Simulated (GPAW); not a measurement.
# Core-hole calculation of the O K edge in AlWO4 (Cmmm), part 2 of 4

Wanted: the O K-edge spectrum of AlWO4 (Cmmm), site by site, with its photon-energy scale.

GPAW 26.7.0; X-ray absorption from dipole matrix elements to empty bands, plane-wave PAW LDA.

So far. Step 2 (The field without a hole): The mesh shows no gap, so the system is treated as a metal and the core electron is put at the Fermi level (neutral cell). Step 3 (Spectrum without a core hole, O atom 3): Main maxima below 24 eV (height): 0.5 eV (1.54), 4.9 eV (1.81), 12.1 eV (2.46) and 20.4 eV (0.56). A K edge sees empty p states; the first features are O p mixed into the empty d states of the W neighbours, and the broad ones above probably into the cations' higher empty bands.

## (4) Spectrum without a core hole, O atom 5

This cheap baseline ignores the attraction of the hole: it shows the absorber's empty states as they are in the ground state. The data set with a hole of occupation 0 only carries the core orbital.

The absorber has 2 Al at 1.89 Å and 1 W at 1.91 Å (distorted trigonal planar, site symmetry 2mm).

Input file xas.py:

```python
import numpy as np
from ase import Atoms
from ase.parallel import parprint, paropen
from gpaw import GPAW, PW, FermiDirac, Mixer, MixerDif, setup_paths
from gpaw.test import gen
setup_paths.insert(0, '.')
gen('O', name='nch1s', xcname='LDA', corehole=(1, 0, 0), write_xml=True)
from gpaw.mpi import world
world.barrier()

atoms = Atoms('WAlO4',
    cell=[[3.17173431, -3.32172528, 0],
     [3.17173431, 3.32172528, 0],
     [0, 0, 2.82216346]],
    scaled_positions=[[0, 0, 0.5],
     [0.5, 0.5, 0],
     [0.21529261, 0.78470739, 0],
     [0.78470739, 0.21529261, 0],
     [0.69829635, 0.69829635, 0.5],
     [0.30170365, 0.30170365, 0.5]],
    pbc=True)
atoms.calc = calc = GPAW(legacy_gpaw=True, mode=PW(500), xc='LDA', setups={4: 'nch1s'},
    kpts={'size': (8, 8, 12), 'gamma': True}, occupations=FermiDirac(0.1),
    charge=0, mixer=Mixer(0.1, 5, 50), maxiter=150,
    convergence={'density': 0.0001}, txt='scf.txt')
energy = atoms.get_potential_energy() + calc.get_reference_energy()
ef = calc.get_fermi_level()
out = dict(energy=energy, fermi=ef, forces=atoms.get_forces().tolist())
parprint(f'all-electron energy {energy:.4f} eV, Fermi level {ef:.4f} eV')
ev = np.array([[calc.get_eigenvalues(k, s) for k in range(len(calc.get_ibz_k_points()))] for s in range(calc.get_number_of_spins())])
out['homo'], out['lumo'], out['counts'] = ev[ev < ef].max(), ev[ev > ef].min(), sorted(set((ev < ef).sum((0, 2)).tolist()))
out['filled'] = (ev[:, 0] < ef).sum(1).tolist()

from ase.units import Ha
from gpaw.xas import dipole_matrix_elements
nb = int(calc.get_number_of_electrons() / 2) + 44
top = nb
nscf = calc.fixed_density(kpts={'size': (5, 5, 7), 'gamma': True},
    convergence={'eigenstates': 1.0}, txt='nscf.txt')
nscf.diagonalize_full_hamiltonian(nbands=nb)
cell = atoms.cell.array
ops = [cell.T @ U.T @ np.linalg.inv(cell.T) for U in nscf.wfs.kd.symmetry.op_scc]
E = np.arange(-25, 34, 0.1)
fwhm = np.interp(E, [4, 25], [0.9, 3.5])
Y, X, zero, highest = 0, 0, 1e9, 1e9
for spin in range(nscf.get_number_of_spins()):
    wfs = nscf.wfs
    A = dipole_matrix_elements(wfs.setups[4])
    eps = np.zeros((wfs.kd.nibzkpts, nb))
    d = np.zeros((3, A.shape[1], wfs.kd.nibzkpts, nb), complex)
    for kpt in wfs.kpt_u:
        if kpt.s == spin and 4 in kpt.P_ani:
            eps[kpt.k] = kpt.eps_n * Ha
            d[:, :, kpt.k] = (kpt.weight * wfs.nspins / 2) ** 0.5 * np.inner(A, kpt.P_ani[4])
    world.sum(eps)
    world.sum(d)
    T = np.einsum('amkn,bmkn->abkn', d, d.conj()).real
    T = sum(np.einsum('ai,ijkn,bj->abkn', R, T, R) for R in ops) / len(ops)
    empty = eps > ef
    zero, highest = min(zero, eps[empty].min()), min(highest, eps[:, top - 1].min())
    lines = [(eps, T, empty)] if spin == 0 else lines + [(eps, T, empty)]
for eps, T, empty in lines:
    f = np.einsum('aakn->akn', T).reshape(3, -1)
    x = eps.ravel() - zero
    w = np.interp(x, E, fwhm) / 2.35482
    g = np.exp(-0.5 * ((E[:, None] - x) / w) ** 2) / (w * (2 * np.pi) ** 0.5)
    Y = Y + (f * empty.ravel()) @ g.T
    X = X + (f * ~empty.ravel()) @ g.T
out.update(E=E.round(2).tolist(), xas=Y.tolist(), xes=X.tolist(), zero=zero, valid=highest - zero, nk=len(eps), nb=nb)
for i in range(0, len(E), 10):
    parprint(f'{E[i]:7.2f}', *(f'{v:10.3e}' for v in Y[:, i]))
import json
with paropen('out.json', 'w') as f:
    json.dump(out, f)
```

The run is started by

```console
$ OMP_NUM_THREADS=1 mpirun -n 4 gpaw python xas.py
```

Numbers of over 12 decimals in the logs are rounded to 6 here.

Output:

```text
Input parameters:
  convergence: {density: 0.0001}
  kpts: {gamma: True,
         size: (8, 8, 12)}
  maxiter: 150
  mixer: {backend: pulay,
          beta: 0.1,
          method: separate,
          nmaxold: 5,
          weight: 50}
  mode: {ecut: 500.0,
         name: pw}
  occupations: {fixmagmom: False,
                name: fermi-dirac,
                width: 0.1}
  setups: {4: nch1s}

Initialize ...

[...]
*p    :     0.662075
*d    :     0.000000
--------------------------------

Diagonalizing with gridspacing h=0.050

state   all-electron     PAW
-------------------------------
2s:      -0.872866    -0.873954
2p:      -0.337925    -0.341740
*d:                    0.050276
*f:                    0.077289
-------------------------------
all-electron energy -453260.7003 eV, Fermi level 8.6259 eV
[...]
32.00  3.972e-05  4.921e-05  6.565e-05
  33.00  4.741e-05  5.438e-05  6.674e-05
[key lines of the parts left out:]
Converged after 14 iterations.
Dipole moment: (0.000000, -0.000000, -0.000000) |e|*Ang
Free energy:    -54.559765
Fermi level: 8.62589
```

Elapsed: 91 s, on 4 MPI ranks of Arm Neoverse V2, shared host; peak memory 0.48 GiB.

The O K spectrum, O atom 5, no core hole (energy from the lowest empty level; intensity scaled to a mean of 1 over the first 20 eV; polarised curves are means over the symmetry-equivalent atoms):

| E (eV) | isotropic | ε ∥ x | ε ∥ y | ε ∥ z |
| --- | --- | --- | --- | --- |
| -2.0 | 0.00 | 0.00 | 0.00 | 0.00 |
| -1.0 | 0.00 | 0.00 | 0.00 | 0.01 |
| 0.0 | 0.46 | 0.03 | 0.63 | 0.74 |
| 1.0 | 1.65 | 0.03 | 3.01 | 1.93 |
| 2.0 | 0.39 | 0.03 | 1.01 | 0.12 |
| 3.0 | 0.01 | 0.01 | 0.02 | 0.00 |
| 4.0 | 0.09 | 0.13 | 0.11 | 0.04 |
| 5.0 | 0.51 | 0.69 | 0.50 | 0.33 |
| 6.0 | 0.59 | 1.35 | 0.17 | 0.25 |
| 7.0 | 0.58 | 0.94 | 0.18 | 0.63 |
| 8.0 | 0.82 | 0.71 | 0.35 | 1.40 |
| 9.0 | 1.31 | 0.89 | 1.14 | 1.89 |
| 10.0 | 1.81 | 1.81 | 1.47 | 2.15 |
| 11.0 | 2.16 | 2.66 | 1.83 | 2.00 |
| 12.0 | 2.91 | 3.06 | 2.76 | 2.89 |
| 13.0 | 2.50 | 3.08 | 1.97 | 2.45 |
| 14.0 | 1.59 | 2.63 | 0.92 | 1.23 |
| 15.0 | 0.88 | 1.48 | 0.52 | 0.64 |
| 16.0 | 0.46 | 0.66 | 0.41 | 0.31 |
| 17.0 | 0.32 | 0.36 | 0.41 | 0.21 |
| 18.0 | 0.34 | 0.30 | 0.45 | 0.27 |
| 19.0 | 0.43 | 0.35 | 0.52 | 0.40 |
| 20.0 | 0.49 | 0.41 | 0.55 | 0.52 |
| 21.0 | 0.50 | 0.41 | 0.51 | 0.56 |
| 22.0 | 0.47 | 0.41 | 0.47 | 0.55 |
| 23.0 | 0.50 | 0.44 | 0.49 | 0.56 |
| 24.0 | 0.58 | 0.49 | 0.58 | 0.67 |
| 25.0 | 0.70 | 0.54 | 0.70 | 0.84 |
| 26.0 | 0.78 | 0.56 | 0.80 | 0.97 |
| 27.0 | 0.79 | 0.54 | 0.84 | 0.97 |
| 28.0 | 0.73 | 0.49 | 0.80 | 0.89 |
| 29.0 | 0.64 | 0.43 | 0.68 | 0.82 |
| 30.0 | 0.57 | 0.39 | 0.55 | 0.78 |
| 31.0 | 0.55 | 0.39 | 0.51 | 0.75 |
| 32.0 | 0.57 | 0.44 | 0.55 | 0.73 |

Main maxima below 24 eV (height): 0.9 eV (1.70) and 12.2 eV (2.94). 

The same matrix elements for filled bands give the O K emission of O atom 5 (ground-state approximation; energy from the lowest empty level, largest value 1):

| E (eV) | emission |
| --- | --- |
| -24.00 | 0.00 |
| -23.25 | 0.00 |
| -22.50 | 0.00 |
| -21.75 | 0.00 |
| -21.00 | 0.00 |
| -20.25 | 0.00 |
| -19.50 | 0.00 |
| -18.75 | 0.00 |
| -18.00 | 0.00 |
| -17.25 | 0.00 |
| -16.50 | 0.00 |
| -15.75 | 0.00 |
| -15.00 | 0.00 |
| -14.25 | 0.00 |
| -13.50 | 0.00 |
| -12.75 | 0.00 |
| -12.00 | 0.00 |
| -11.25 | 0.00 |
| -10.50 | 0.01 |
| -9.75 | 0.11 |
| -9.00 | 0.27 |
| -8.25 | 0.32 |
| -7.50 | 0.37 |
| -6.75 | 0.44 |
| -6.00 | 0.53 |
| -5.25 | 0.72 |
| -4.50 | 0.96 |
| -3.75 | 1.00 |
| -3.00 | 0.56 |
| -2.25 | 0.09 |
| -1.50 | 0.01 |
| -0.75 | 0.01 |
| 0.00 | 0.00 |
| 0.75 | 0.00 |
| 1.50 | 0.00 |
| 2.25 | 0.00 |
| 3.00 | 0.00 |

Emission maxima: -3.8 eV (1.00).

## (5) Reference energy of the supercell

The photon energy needs a difference of total energies, so the cell and mesh of the coming hole run are first run without a hole.

Input file scf.py:

```python
import numpy as np
from ase import Atoms
from ase.parallel import parprint, paropen
from gpaw import GPAW, PW, FermiDirac, Mixer, MixerDif, setup_paths
from gpaw.test import gen
setup_paths.insert(0, '.')
gen('O', name='nch1s', xcname='LDA', corehole=(1, 0, 0), write_xml=True)
from gpaw.mpi import world
world.barrier()

atoms = Atoms('W5Al5O20',
    cell=[[0, 6.64345056, 0],
     [-6.34346862, 0, 2.82216346],
     [3.17173431, -3.32172528, 5.64432692]],
    scaled_positions=[[0.1, 0.1, 0.2],
     [0.3, 0.3, 0.6],
     [0.7, 0.7, 0.4],
     [0.5, 0.5, 0],
     [0.9, 0.9, 0.8],
     [0.1, 0.6, 0.2],
     [0.3, 0.8, 0.6],
     [0.7, 0.2, 0.4],
     [0.5, 0, 0],
     [0.9, 0.4, 0.8],
     [0.38470739, 0.6, 0.2],
     [0.58470739, 0.8, 0.6],
     [0.98470739, 0.2, 0.4],
     [0.78470739, 0, 0],
     [0.18470739, 0.4, 0.8],
     [0.81529261, 0.6, 0.2],
     [0.01529261, 0.8, 0.6],
     [0.41529261, 0.2, 0.4],
     [0.21529261, 0, 0],
     [0.61529261, 0.4, 0.8],
     [0.23965927, 0.54136292, 0.47931854],
     [0.43965927, 0.74136292, 0.87931854],
     [0.83965927, 0.14136292, 0.67931854],
     [0.63965927, 0.94136292, 0.27931854],
     [0.03965927, 0.34136292, 0.07931854],
     [0.16034073, 0.85863708, 0.32068146],
     [0.36034073, 0.05863708, 0.72068146],
     [0.76034073, 0.45863708, 0.52068146],
     [0.56034073, 0.25863708, 0.12068146],
     [0.96034073, 0.65863708, 0.92068146]],
    pbc=True)
atoms.calc = calc = GPAW(legacy_gpaw=True, mode=PW(500), xc='LDA', setups={10: 'nch1s'},
    kpts={'size': (3, 3, 3), 'gamma': True}, occupations=FermiDirac(0.1),
    charge=0, mixer=Mixer(0.1, 5, 50), maxiter=150,
    convergence={'density': 0.0001}, txt='scf.txt')
energy = atoms.get_potential_energy() + calc.get_reference_energy()
ef = calc.get_fermi_level()
out = dict(energy=energy, fermi=ef, forces=atoms.get_forces().tolist())
parprint(f'all-electron energy {energy:.4f} eV, Fermi level {ef:.4f} eV')
ev = np.array([[calc.get_eigenvalues(k, s) for k in range(len(calc.get_ibz_k_points()))] for s in range(calc.get_number_of_spins())])
out['homo'], out['lumo'], out['counts'] = ev[ev < ef].max(), ev[ev > ef].min(), sorted(set((ev < ef).sum((0, 2)).tolist()))
out['filled'] = (ev[:, 0] < ef).sum(1).tolist()
import json
with paropen('out.json', 'w') as f:
    json.dump(out, f)
```

The run is started by

```console
$ OMP_NUM_THREADS=1 mpirun -n 4 gpaw python scf.py
```

Output:

```text
Input parameters:
  convergence: {density: 0.0001}
  kpts: {gamma: True,
         size: (3, 3, 3)}
  maxiter: 150
  mixer: {backend: pulay,
          beta: 0.1,
          method: separate,
          nmaxold: 5,
          weight: 50}
  mode: {ecut: 500.0,
         name: pw}
  occupations: {fixmagmom: False,
                name: fermi-dirac,
                width: 0.1}
  setups: {10: nch1s}

Initialize ...

[...]
2s(2) :    -0.872866     1.079797
*s    :     0.127134
2p(4) :    -0.337925     0.876472
*p    :     0.662075
*d    :     0.000000
--------------------------------

Diagonalizing with gridspacing h=0.050

state   all-electron     PAW
-------------------------------
2s:      -0.872866    -0.873954
2p:      -0.337925    -0.341740
*d:                    0.050276
*f:                    0.077289
-------------------------------
all-electron energy -2266303.5286 eV, Fermi level 8.5769 eV
[key lines of the parts left out:]
Converged after 17 iterations.
Dipole moment: (0.000000, -0.000000, -0.000000) |e|*Ang
Free energy:   -272.809168
Fermi level: 8.57688
```

Wall time 2.4 min (4 MPI ranks); peak memory 0.51 GiB.

Reference energy: -2266303.529 eV with the cores included.

(Part 2 of 4 ends here.)

[Banner, clock and machine lines of the logs are left out without a mark of their own.]

[Logs are printed without paths, hosts, clocks, repeated set-up lines and the standing remarks that a program may print on its own settings, such as how far it seeks lower states.]

[Hosts, paths, dates, database ids (printed as entryN), source tags and the programs' standing remarks are cut or masked in the printed files.]

[Lists of maxima count a maximum above −3 eV only where it reaches 4 % of the highest in the window and stands out from its surroundings by 2 % of it (1.5 % where it reaches 55 %); shoulders and weaker maxima are passed over, and of the rest the first, up to two pre-edge ones and the few strongest are named.]
